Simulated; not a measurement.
# Angle-resolved view of the (100) face of bcc Be (8-atom slab), part 3 of 3

Wanted: the bands by layer, the work function or ionisation potential, and valence spectra of the (100) face of bcc Be (8-atom slab).

DFT, PBEsol, plane-wave PAW, default files, scalar-relativistic.

So far, work function, upper face (eV): step 2 (relaxation) 3.35.

## (3) Layer-resolved bands, DOS and potential (continued)

Regions along c: top from 12.5 to 19.3 Å, middle from 9.6 to 12.1 Å.

States with weight above 0.08 nearest the zero at M of the zone, within the window kept, -7.9 to 2.2 eV (levels that the program groups as degenerate share a row):

```
E (eV)  weight, total  weight, top  weight, middle
 -4.78           2.00         0.47            0.87
 -3.87           2.00         0.88            0.14
 -2.37           2.00         0.67            0.64
 -0.28           2.00         0.69            0.41
  0.54           2.00         0.72            0.48
  0.62           2.00         0.55            0.71
  0.72           2.00         0.46            0.82
```

States with weight above 0.08 nearest the zero at Γ of the zone, within the window kept, -7.9 to 2.2 eV (levels that the program groups as degenerate share a row):

```
E (eV)  weight, total  weight, top  weight, middle
 -6.11           1.00         0.40            0.18
 -4.07           1.00         0.38            0.18
 -2.01           1.00         0.40            0.15
  0.10           1.00         0.43            0.12
  2.11           1.00         0.33            0.18
```

States with weight above 0.08 nearest the zero at X of the zone, within the window kept, -7.9 to 2.2 eV (levels that the program groups as degenerate share a row):

| E (eV) | weight, total | weight, top | weight, middle |
| --- | --- | --- | --- |
| -7.39 | 2.00 | 0.45 | 0.91 |
| -6.73 | 2.00 | 0.85 | 0.15 |
| -5.77 | 2.00 | 0.55 | 0.81 |
| -4.31 | 2.00 | 0.87 | 0.15 |
| 0.35 | 2.00 | 0.91 | 0.15 |
| 2.07 | 2.00 | 0.56 | 0.70 |

The largest force component on a free atom is 0.057 eV/Å, a little over the usual target of 0.03 eV/Å. The work function differs by 0.04 eV from that of the relaxation's coarser mesh, a measure of the mesh error. At the Fermi level the DOS is 0.86 states/eV a cell.

## (4) Other settings

This step: DFT, PBEsol, plane-wave PAW, default files, scalar-relativistic; changed: basis.ecutwfc = "800 eV", hamiltonian.pseudopotentials = {"kind": "paw", "source": "dft"}, scf.initial_density.chi_scale = 0.0.

Some settings are changed to see whether the read-outs move.

input.yaml reads:

```yaml
crystal:
  lattice:
    - [2.5062419026, 0.0, 0.0]
    - [0.0, 2.5062419026, 0.0]
    - [0.0, 0.0, 21.7718466591]
  atoms:
    - { symbol: Be, position: [1.0, 1.0, 0.6982047959] }
    - { symbol: Be, position: [0.5, 0.5, 0.6436678971] }
    - { symbol: Be, position: [1.0, 1.0, 0.5860676281] }
    - { symbol: Be, position: [0.5, 0.5, 0.528778472] }
    - { symbol: Be, position: [1.0, 1.0, 0.471221528] }
    - { symbol: Be, position: [0.5, 0.5, 0.4139323719] }
    - { symbol: Be, position: [1.0, 1.0, 0.3563321029] }
    - { symbol: Be, position: [0.5, 0.5, 0.3017952041] }
kpoints:
  mp_grid: { grid: [14, 14, 1] }
scf:
  occupations: { method: fermi_dirac, width: 0.05 }
  n_extra_bands: 8
  initial_density: { chi_scale: 0.0 }
hamiltonian:
  xc: pbesol
  pseudopotentials: { kind: paw, source: dft }
output:
  forces: true
  write_potential: true
  volumetric_format: []
  dos:
    projected: true
    de: 0.05
    e_range: [-30, 12]
    method: { smearing: { sigma: 0.15, scheme: gaussian } }
basis:
  ecutwfc: "800 eV"
```

The run is started by

```sh
> dft run input.yaml --threads 2 --pin off --max-ram 4096MiB --backend cpu --events-out ev --progress --plain --runs-dir out
```

Numbers of over 12 decimals in the logs are rounded to 6 here.

The log of the run:

```text
Warning: basis.ecutwfc = 800 eV is below the records' recommended 960 eV, and the density's cutoff is lower with it unless basis.ecutrho_ratio is high enough to keep the records' density cutoff: compare with a run at a higher cutoff
[...]
Crystal: 8 atoms, lattice volume = 136.754 Å³
Basis set: ecut = 800 eV, 7017 PW (Γ), exchange–correlation on 72×72×576 points (8 copies of the dense FFT grid, shifted against one another)
Bands: 24, of which v1, the nominal top of the filled ones, is band 16 counted from 1 (15 counted from 0)
Symmetry: 16 space group operations
[...]
k-points: 36 of 196
[...]
SCF iter   1: F=—  HF=-3196.003951 eV  |F-HF|=—  |Δ(HF+E_count)|=         —  Δρ=2.55e-2  dr2=1.18e1  ethr=3.10e-3  ⟨swp⟩=11.8  Hψ=6752  notcnv=0  defer=4
[...]
SCF iter  10: F=-3194.062438 eV  HF=-3194.062438 eV  |F-HF|=4.40e-8  |Δ(HF+E_count)|=   3.87e-7  Δρ=1.45e-6  dr2=4.76e-8  ethr=3.13e-10  ⟨swp⟩=19.4  Hψ=7675  notcnv=0
SCF 1 converged in 10 iterations: F = -3194.062438 eV  dr2 = 4.76e-8
[...]
SCF converged after 10 iterations
Free energy (F): -3194.062438 eV
[...]
Internal energy: -3194.056181 eV  (E = F + TS)
E sigma→0 (E₀):  -3194.059309 eV
Entropy (-TS):   -0.006257 eV (-0.782 meV/atom)
Fermi energy:    2.753631 eV
[...]
--- Forces (eV/Å), atoms counted from 1 ---
  atom   1  Be     0.00000000     0.00000000    -0.05862699
  atom   2  Be     0.00000000     0.00000000    -0.04969259
  atom   3  Be     0.00000000     0.00000000     0.00465093
  atom   4  Be     0.00000000     0.00000000     0.00305504
  atom   5  Be     0.00000000     0.00000000    -0.00305504
  atom   6  Be     0.00000000     0.00000000    -0.00465093
  atom   7  Be     0.00000000     0.00000000     0.04969259
  atom   8  Be    -0.00000000     0.00000000     0.05862699
  max |Σ_I F_I| component: 6.94e-18 eV/Å
--- Band table (eV; the first three rows and the last of 36) ---
  k-point 0: bands = [... 12 lower, -3.3579, -1.3129, 0.7440, 2.8522, 4.8665, 6.0491, 6.3282, 7.1353, ... 4 higher]
  k-point 1: bands = [... 12 lower, -3.2736, -1.2307, 0.8209, 2.9212, 4.9283, 6.0593, 6.1560, 6.5647, ... 4 higher]
  k-point 2: bands = [... 12 lower, -3.0259, -0.9981, 1.0117, 2.9760, 4.4235, 4.7490, 5.9445, 6.5603, ... 4 higher]
  k-point 35: bands = [... 12 lower, 0.3857, 0.3857, 2.4727, 2.4727, 3.2926, 3.2926, 3.3786, 3.3786, ... 4 higher]
```

Run time: 15 s. Hardware: 2 threads of Arm Neoverse V1, shared host; peak memory 0.7 GiB.

This step gave:

```yaml
free_energy: -3194.0624 eV
energy_at_zero_smearing: -3194.0593 eV
smearing_term_ts: 0.006257 eV
fermi_energy: 2.754 eV
share_of_occupied_states_in_no_projected_shell: 0.3895 of the occupied states in the window
dos_at_the_fermi_level: 0.857 states/eV/cell
work_function_upper_face: 3.311 eV
work_function_lower_face: 3.311 eV
```

The two runs compared:

| quantity | this run | base run | difference |
| --- | --- | --- | --- |
| work function, upper face (eV) | 3.3111 | 3.3129 | -0.00180 |
| work function, lower face (eV) | 3.3111 | 3.3129 | -0.00180 |
| DOS at the Fermi level (states/eV/cell) | 0.857 | 0.8639 | -0.00690 |

The work function move by 0.00 eV at most against the base run, so this change doesn't matter for them.

## (5) Results

| Item | Value |
| --- | --- |
| work function | 3.31 eV |

The Fermi level of the (100) face of bcc Be (8-atom slab) lies 3.31 eV below the vacuum. No level with weight over 0.3 between −3.0 and 2.2 eV at the labelled points has over 36 % of its weight in the top region and under 6 % in the middle, the test used here for a surface state; levels near these limits can still be surface states of a thicker slab. At 21.2 eV the valence spectrum has its highest listed peaks within 10.8 eV at 1.8 eV (Be 2p*), 3.8 eV (Be 2s), 5.3 eV (Be 2s), 6.6 eV (Be 2s) and 7.4 eV (Be 2s). At 1486.7 eV the valence spectrum has its highest listed peaks within 13 eV at 4.5 eV (Be 2s), 5.4 eV (Be 2s), 5.8 eV (Be 2s), 6.6 eV (Be 2s) and 7.4 eV (Be 2s). The shell named is the one with most of the intensity, cross sections included, not always the one with most states there. The structure comes from a computed Materials Project entry, not from a measurement. Small or evenly spaced maxima in the DOS and spectra can be ripples of the k-mesh or the slab's few quantum-well levels. The slab's own atoms span 8.6 Å, so bulk bands appear as a few quantum-well levels, and states of the two faces can mix.

[Logs are printed without paths, hosts, clocks, repeated set-up lines and the standing remarks that a program may print on its own settings, such as how far it seeks lower states.]

[Hosts, paths, dates, database ids (printed as entryN), source tags and the programs' standing remarks are cut or masked in the printed files.]

[Maps of the electrostatic potential energy from the program leave out the sawtooth potential of an applied field or a dipole correction, so their vacuum need not be flat; work functions include it.]
